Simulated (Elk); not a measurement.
## KMnF3: moments or none

Wanted: the moments of KMnF3 and the energy gained by spin polarisation.

Method: PBE with U = 4.00 eV on Mn d; all-electron APW+lo, Dirac cores, scalar-relativistic bands, in Elk 11.2.3 (patched build).

## (1) Starting point

Symmetry: Pm-3m, No. 221, cubic system. Conventional cell: a = 4.189 Å, b = 4.189 Å, c = 4.189 Å, α = 90.00°, β = 90.00°, γ = 90.00°. Nearest to K lie 12 F at 2.96 Å. Nearest to Mn lie 6 F at 2.09 Å. Nearest to F lie 2 Mn at 2.09 Å and 4 K at 2.96 Å. Farther neighbours and most contacts between anions are not listed.

As a file:

```cif
data_structure
_symmetry_space_group_name_H-M 'Pm-3m'
_symmetry_Int_Tables_number 221
_cell_length_a 4.1893
_cell_length_b 4.1893
_cell_length_c 4.1893
_cell_angle_alpha 90.000
_cell_angle_beta 90.000
_cell_angle_gamma 90.000
_cell_volume 73.52
loop_
_atom_site_label
_atom_site_type_symbol
_atom_site_symmetry_multiplicity
_atom_site_Wyckoff_symbol
_atom_site_fract_x
_atom_site_fract_y
_atom_site_fract_z
_atom_site_occupancy
K1 K 1 b 0.50000 0.50000 0.50000 1
Mn1 Mn 1 a 0.00000 0.00000 0.00000 1
F1 F 3 d 0.50000 0.00000 0.00000 1
```

## (2) Run 1 (ferro +)

Parallel moments need no larger cell; this start tests for a ferromagnetic state only. A Hubbard term is added for the open shell, at a value in common use.

The last three numbers of an atom's line are a seed field in its sphere. It points against the wanted moment and shrinks by the factor reducebf each loop.

elk.in

```
tasks
  0

xctype
  20

rgkmax
  7.0

nempty
  12

swidth
  0.001837

reducebf
  0.6

epsengy
  1e-05

maxscl
  100

lmaxi
  3

lmaxo
  10

lmaxapw
  10

spinpol
  .true.

sppath
  './'

avec
  7.91662965389 0.00000000000 0.00000000000
  0.00000000000 7.91662965389 0.00000000000
  0.00000000000 0.00000000000 7.91662965389

atoms
  3
  'K.in'
  1
  0.5000000000 0.5000000000 0.5000000000   0.000000 0.000000 0.000000
  'Mn.in'
  1
  0.0000000000 0.0000000000 0.0000000000   0.000000 0.000000 -0.450000
  'F.in'
  3
  0.5000000000 0.0000000000 0.0000000000   0.000000 0.000000 0.000000
  0.0000000000 0.5000000000 0.0000000000   0.000000 0.000000 0.000000
  0.0000000000 0.0000000000 0.5000000000   0.000000 0.000000 0.000000

ngridk
  6 6 6

dft+u
  1 1
  2 2 0.146997 0.000000
```

Launch:

```
$ OMP_NUM_THREADS=4 elk
```

Numbers of over 12 decimals in the logs are rounded to 6 here.

Log:

```text
┌─────────────────────────┐
│ Elk code version 11.2.3 │
└─────────────────────────┘

All units are atomic (Hartree, Bohr, etc.)

┌─────────────────────────────────────────────────┐
│ Ground-state run starting from atomic densities │
└─────────────────────────────────────────────────┘

Lattice vectors :
   7.916629654       0.000000000       0.000000000
   0.000000000       7.916629654       0.000000000
   0.000000000       0.000000000       7.916629654

Reciprocal lattice vectors :
  0.7936692231       0.000000000       0.000000000
   0.000000000      0.7936692231       0.000000000
   0.000000000       0.000000000      0.7936692231

Unit cell volume      :    496.1591288
Brillouin zone volume :   0.4999408436

Muffin-tin inner radius fraction :   0.1000000000E-01

Nuclei treated as point charges

Species : 1 (K)
 parameters loaded from : K.in
 name : potassium
 nuclear charge    :   -19.00000000
 electronic charge :    19.00000000
 atomic mass :    71271.84090
 muffin-tin radius :    2.400000000
 number of radial points in muffin-tin :    993
 inner part over the whole radius :   0.9891652203E-02
 number on inner part of muffin-tin    :    697
 approximate nuclear radius :   0.6514746337E-04
 number of mesh points to nuclear radius :    319
 atomic positions (lattice), magnetic fields (Cartesian) :
  1 :   0.00000000  0.00000000  0.00000000    0.00000000  0.00000000  0.00000000

Species : 2 (Mn)
 parameters loaded from : Mn.in
 name : manganese
 nuclear charge    :   -25.00000000
 electronic charge :    25.00000000
 atomic mass :    100145.9370
 muffin-tin radius :    2.131808087
 number of radial points in muffin-tin :    993
 inner part over the whole radius :   0.9991345988E-02
 number on inner part of muffin-tin    :    698
 approximate nuclear radius :   0.7074591925E-04
 number of mesh points to nuclear radius :    332
 atomic positions (lattice), magnetic fields (Cartesian) :
  1 :   0.50000000  0.50000000  0.50000000    0.00000000  0.00000000 -0.45000000

Species : 3 (F)
 parameters loaded from : F.in
 name : fluorine
 nuclear charge    :   -9.000000000
 electronic charge :    9.000000000
 atomic mass :    34631.97045
 muffin-tin radius :    1.776506740
 number of radial points in muffin-tin :    593
 inner part over the whole radius :   0.9817070410E-02
 number on inner part of muffin-tin    :    408
 approximate nuclear radius :   0.5278478738E-04
 number of mesh points to nuclear radius :    176
 atomic positions (lattice), magnetic fields (Cartesian) :
  1 :   0.00000000  0.50000000  0.50000000    0.00000000  0.00000000  0.00000000
  2 :   0.50000000  0.00000000  0.50000000    0.00000000  0.00000000  0.00000000
  3 :   0.50000000  0.50000000  0.00000000    0.00000000  0.00000000  0.00000000

Total number of atoms per unit cell :    5
Total muffin-tin volume :    168.9425637
 ratio of muffin-tin to unit cell volume :   0.3405007666

Spin treatment :
 spin-polarised
 global magnetic field (Cartesian) :    0.000000000       0.000000000       0.000000000
 collinear magnetisation in z-direction

Number of Bravais lattice symmetries :   48
Number of crystal symmetries         :   48
Crystal has inversion symmetry
Real symmetric eigensolver will be used

k-point grid :      6     6     6
k-point offset :    0.000000000       0.000000000       0.000000000
k-point set is reduced with full crystal symmetry group
Total number of k-points :       20

Muffin-tin radius times maximum |G+k| :    7.000000000
 using average radius
Maximum |G+k| for APW functions       :    3.549217602
Maximum (1/2)|G+k|²                   :    6.298472792
Maximum |G| for potential and density :    12.00000000
Constant for pseudocharge density :    7
 order of it for each species :   14  14  14
 order of it for pair densities of each species (exact exchange by exxq0 0: 18) :   14  11   7
Radial integration step length :    1

G-vector grid sizes :     32    32    32
Number of G-vectors :    14411

Maximum angular momentum used for
 APW functions            :   10
 outer part of muffin-tin :   10
 inner part of muffin-tin :    3

Total nuclear charge    :   -71.00000000
Total core charge       :    26.00000000
Total valence charge    :    45.00000000
Total excess charge     :    0.000000000
Total electronic charge :    71.00000000

Effective Wigner radius, rₛ :    1.186018171

Number of empty states         :     60
Total number of valence states :    166
Total number of core states    :     26

Third-order local-orbitals added for an l without core states : T
Total number of local-orbitals :     64

Exchange-correlation functional :     20     0     0
 Perdew-Burke-Ernzerhof, Phys. Rev. Lett. 77, 3865 (1996)
 gradient requirement :    1
 generalised gradient approximation (GGA)

DFT+U calculation
 fully localised limit (FLL)
 see Phys. Rev. B 52, R5467 (1995)
 species : 2 (Mn), l = 2, U =   0.14699700, J =   0.00000000

Smearing type :    3
 Fermi-Dirac
Smearing width :   0.1837000000E-02
Effective electronic temperature (K) :    580.0787206

Mixing type :    3
 Broyden mixing, J. Phys. A: Math. Gen. 17, L317 (1984)

Kohn-Sham potential initialised from atomic data

┌──────────────────────────────┐
│ Self-consistent loop started │
└──────────────────────────────┘

┌─────────────────┐
│ Loop number : 1 │
└─────────────────┘

Energies :
 Fermi                       :     0.28875324034217E-01
 sum of occupied eigenvalues :     -1183.6051783509
 electron kinetic            :      2083.2577114880
 core electron kinetic       :      1849.1090833983
 Coulomb                     :     -4026.7365708663
 Coulomb potential           :     -3101.9781945444
 nuclear-nuclear             :     -332.15896609180
 electron-nuclear            :     -4296.8816813768
 Hartree                     :      602.30407660235
 Madelung                    :     -2475.7474735941
 xc potential                :     -164.66301663827
 xc effective B-field        :    -0.396263
 external B-field            :      0.000000
 exchange                    :     -114.94045243189
 correlation                 :     -2.789938
 DFT+U                       :     0.307588
 electron entropic           :    -0.30014696431840E-03
 total energy                :     -2060.9019615383
 (external B-field energy excluded from total)

Density of states at Fermi energy :    24.33174742
 (states/Hartree/unit cell)

Estimated indirect band gap :   0.3206866399E-02
 from k-point 20 to k-point 1
Estimated direct band gap   :   0.1845067373E-01
 at k-point 10

Charges :
 core                        :    26.00000000
 valence                     :    45.00000000
 interstitial                :    4.035847605
 muffin-tins (core leakage)
  species : 1 (K)
[...]
atom 2                    :   0.7881704690E-01
   atom 3                    :   0.7881704690E-01
 total in muffin-tins        :    4.634676905
 total moment                :    4.943099603

┌─────────────────┐
│ Loop number : 2 │
└─────────────────┘

Energies :
 Fermi                       :     0.17104274339829E-01
 sum of occupied eigenvalues :     -1183.7606147873
 electron kinetic            :      2078.4336299401
 core electron kinetic       :      1846.4166990584
 Coulomb                     :     -4027.1451064688
 Coulomb potential           :     -3101.6623541906
 nuclear-nuclear             :     -332.15896609180
 electron-nuclear            :     -4298.0167513109
 Hartree                     :      603.03061093396
 Madelung                    :     -2476.3139293735
 xc potential                :     -160.22758405762
 xc effective B-field        :    -0.421288
 external B-field            :      0.000000
 exchange                    :     -115.01169263466
 correlation                 :     -2.788983
 DFT+U                       :     0.317125
 electron entropic           :    -0.39973697517168E-11
 total energy                :     -2066.1950271457
 (external B-field energy excluded from total)

Density of states at Fermi energy :   0.5461365752E-07
 (states/Hartree/unit cell)

Estimated indirect band gap :   0.9681101292E-01
 from k-point 20 to k-point 1
Estimated direct band gap   :   0.1265020606
 at k-point 10

Charges :
 core                        :    26.00000000
 valence                     :    45.00000000
 interstitial                :    3.999580097
 muffin-tins (core leakage)
  species : 1 (K)
   atom 1                    :    17.51714988     ( -0.1025232788E-06)
  species : 2 (Mn)
   atom 1                    :    22.99419375     ( -0.2178035174E-06)
  species : 3 (F)
   atom 1                    :    8.829692089     ( -0.2854900778E-06)
   atom 2                    :    8.829692089     ( -0.2854900778E-06)
   atom 3                    :    8.829692089     ( -0.2854900778E-06)
 total in muffin-tins        :    67.00041990
 total calculated charge     :    71.00000804
 total charge                :    71.00000000
 error                       :   0.8042279177E-05

Moments :
 interstitial                :   0.2825394237
 muffin-tins
  species : 1 (K)
   atom 1                    :   0.1017796478E-02
  species : 2 (Mn)
   atom 1                    :    4.529070986
  species : 3 (F)
   atom 1                    :   0.6245719535E-01
   atom 2                    :   0.6245719535E-01
   atom 3                    :   0.6245719535E-01
 total in muffin-tins        :    4.717460369
 total moment                :    4.999999792

RMS change in Kohn-Sham potential (target) :    2.381018793     (  0.1000000000E-05)
Absolute change in total energy (target)   :    5.293065607     (  0.1000000000E-04)

[... loops 3 to 18 left out ...]

┌──────────────────┐
│ Loop number : 19 │
└──────────────────┘

Energies :
 Fermi                       :     0.143802
 sum of occupied eigenvalues :     -1173.9059674299
 electron kinetic            :      2079.0034255094
 core electron kinetic       :      1848.8560817347
 Coulomb                     :     -4022.7381624610
 Coulomb potential           :     -3101.2428683857
 nuclear-nuclear             :     -332.15896609180
 electron-nuclear            :     -4289.5185656894
 Hartree                     :      598.93936932025
 Madelung                    :     -2472.1167282681
 xc potential                :     -151.24495461482
 xc effective B-field        :    -0.421569
 external B-field            :      0.000000
 exchange                    :     -114.42752312761
 correlation                 :     -2.787005
 DFT+U                       :     0.318714
 electron entropic           :    -0.39750112040085E-11
 total energy                :     -2060.6305502950
 (external B-field energy excluded from total)

Density of states at Fermi energy :   0.5461693377E-07
 (states/Hartree/unit cell)

Estimated indirect band gap :   0.8847261339E-01
 from k-point 20 to k-point 1
Estimated direct band gap   :   0.1789461117
 at k-point 10

Charges :
 core                        :    26.00000000
 valence                     :    45.00000000
 interstitial                :    4.389468549
 muffin-tins (core leakage)
  species : 1 (K)
   atom 1                    :    17.59096694     ( -0.1017795128E-06)
  species : 2 (Mn)
   atom 1                    :    23.05078134     ( -0.2178009275E-06)
  species : 3 (F)
   atom 1                    :    8.656261056     ( -0.2854668102E-06)
   atom 2                    :    8.656261056     ( -0.2854668102E-06)
   atom 3                    :    8.656261056     ( -0.2854668102E-06)
 total in muffin-tins        :    66.61053145
 total calculated charge     :    71.00000733
 total charge                :    71.00000000
 error                       :   0.7326887712E-05

Moments :
 interstitial                :   0.2856789282
 muffin-tins
  species : 1 (K)
   atom 1                    :   0.2270467249E-03
  species : 2 (Mn)
   atom 1                    :    4.548809222
  species : 3 (F)
   atom 1                    :   0.5509480053E-01
   atom 2                    :   0.5509480053E-01
   atom 3                    :   0.5509480053E-01
 total in muffin-tins        :    4.714320670
 total moment                :    4.999999598

RMS change in Kohn-Sham potential (target) :   0.9438942408E-07 (  0.1000000000E-05)
Absolute change in total energy (target)   :   0.6115091310E-05 (  0.1000000000E-04)

Convergence targets achieved

┌──────────────────┐
│ Loop number : 20 │
└──────────────────┘

Energies :
 Fermi                       :     0.143802
 sum of occupied eigenvalues :     -1173.9059659003
 electron kinetic            :      2079.0034266447
 core electron kinetic       :      1848.8560823901
 Coulomb                     :     -4022.7381623368
 Coulomb potential           :     -3101.2428684607
 nuclear-nuclear             :     -332.15896609180
 electron-nuclear            :     -4289.5185653448
 Hartree                     :      598.93936909987
 Madelung                    :     -2472.1167281064
 xc potential                :     -151.24495511398
 xc effective B-field        :    -0.421569
 external B-field            :      0.000000
 exchange                    :     -114.42752310657
 correlation                 :     -2.787005
 DFT+U                       :     0.318714
 electron entropic           :    -0.39750099729136E-11
 total energy                :     -2060.6305490174
 (external B-field energy excluded from total)

Density of states at Fermi energy :   0.5461691501E-07
 (states/Hartree/unit cell)

Estimated indirect band gap :   0.8847256708E-01
 from k-point 20 to k-point 1
Estimated direct band gap   :   0.1789459020
 at k-point 10

Charges :
 core                        :    26.00000000
 valence                     :    45.00000000
 interstitial                :    4.389468500
 muffin-tins (core leakage)
  species : 1 (K)
   atom 1                    :    17.59096695     ( -0.1017791220E-06)
  species : 2 (Mn)
   atom 1                    :    23.05078134     ( -0.2178005847E-06)
  species : 3 (F)
   atom 1                    :    8.656261070     ( -0.2854668737E-06)
   atom 2                    :    8.656261070     ( -0.2854668737E-06)
   atom 3                    :    8.656261070     ( -0.2854668737E-06)
 total in muffin-tins        :    66.61053150
 total calculated charge     :    71.00000733
 total charge                :    71.00000000
 error                       :   0.7326887328E-05

Moments :
 interstitial                :   0.2856785691
 muffin-tins
  species : 1 (K)
   atom 1                    :   0.2270252469E-03
  species : 2 (Mn)
   atom 1                    :    4.548809035
  species : 3 (F)
   atom 1                    :   0.5509498961E-01
   atom 2                    :   0.5509498961E-01
   atom 3                    :   0.5509498961E-01
 total in muffin-tins        :    4.714321029
 total moment                :    4.999999598

┌──────────────────────────────┐
│ Self-consistent loop stopped │
└──────────────────────────────┘

Wrote STATE.OUT
```

Run time: 17 min. Hardware: 4 threads of Intel Xeon at 2.50GHz (Skylake/Cascade Lake), shared host; peak memory 0.61 GiB; 61 min of CPU time.

Spin moment in the muffin-tin sphere by atom:

```csv
atom,spin moment in the muffin-tin sphere (μB)
K1,0.00
Mn2,4.55
F3,0.06
F4,0.06
F5,0.06
```

Numbers from this step:

```yaml
density_of_states_at_the_fermi_level: 2.01e-9 states/eV/cell
moment_between_the_spheres: 0.2857 μB
magnetization: 5 μB
final_state: ferromagnetic
```

After 20 cycles the largest moment stands at 4.55 μB.

(Part 1 of 2 ends here.)

[Logs and program files are shortened in this print: banners, set-up blocks, solver, clock and traceback lines can be left out without a mark of their own.]

[Logs are printed without paths, hosts, clocks, repeated set-up lines and the standing remarks that a program may print on its own settings, such as how far it seeks lower states.]

[Hosts, paths, dates, database ids (printed as entryN), source tags and the programs' standing remarks are cut or masked in the printed files.]

[Where a cell is said to come from a database of computed structures, the database is the Materials Project.]
